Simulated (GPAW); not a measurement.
KBr (Fm-3m), treated twice.

```xyz
2
Lattice="0.0000 3.3000 3.3000 3.3000 0.0000 3.3000 3.3000 3.3000 0.0000" Properties=species:S:1:pos:R:3 pbc="T T T"
K     0.0000    0.0000    0.0000
Br    3.3000    3.3000    3.3000
```

The cell and positions come from the Crystallography Open Database and are kept as given unless a step says otherwise.

The first (GPAW, G0W0 on PBE, PAW, 4×4×4 mesh, 496 bands, screening to 210 eV, Godby-Needs plasmon pole) moved the gap on the mesh from 4.44 eV to 7.04 eV.

What gap does the second give (GPAW, one-shot HSE06 on PBE, PAW, 4×4×4 mesh, static)?

5.53 eV, that is −1.51 eV from the first. A hybrid holds a fixed share of exchange, and no screening is computed.

Wall times in the study that this comes from, which may hold more runs than are used here (GPAW, KBr, 2 atoms, cutoff 450 eV), all on 8 MPI ranks of Arm Neoverse V1, shared host:

| run | level | k-mesh | bands | screening cutoff | frequencies | wall time |
| --- | --- | --- | --- | --- | --- | --- |
| SCF | PBE | 6×6×6 | – | – | – | 8.8 s |
| states at fixed density | PBE | 4×4×4 | 1078 | – | – | 18 s |
| G0W0 | PBE | 4×4×4 | 496 | 210 eV | plasmon pole | 8.6 min |
| hybrid levels | HSE06 on PBE | 4×4×4 | – | – | – | 12 s |

Each time is that of one step. Some steps read the files of earlier runs, which need not all be listed here.

[Paths, hosts, dates, memory and timing lines, banners, echoed tables and standing remarks are left out of the program output.]

[Logs are printed without paths, hosts, clocks, repeated set-up lines and the standing remarks that a program may print on its own settings, such as how far it seeks lower states.]

[Runs of the session that timed out or met a known fault of the program may be left out.]

[Hosts, paths, dates, database ids (printed as entryN), source tags and the programs' standing remarks are cut or masked in the printed files.]
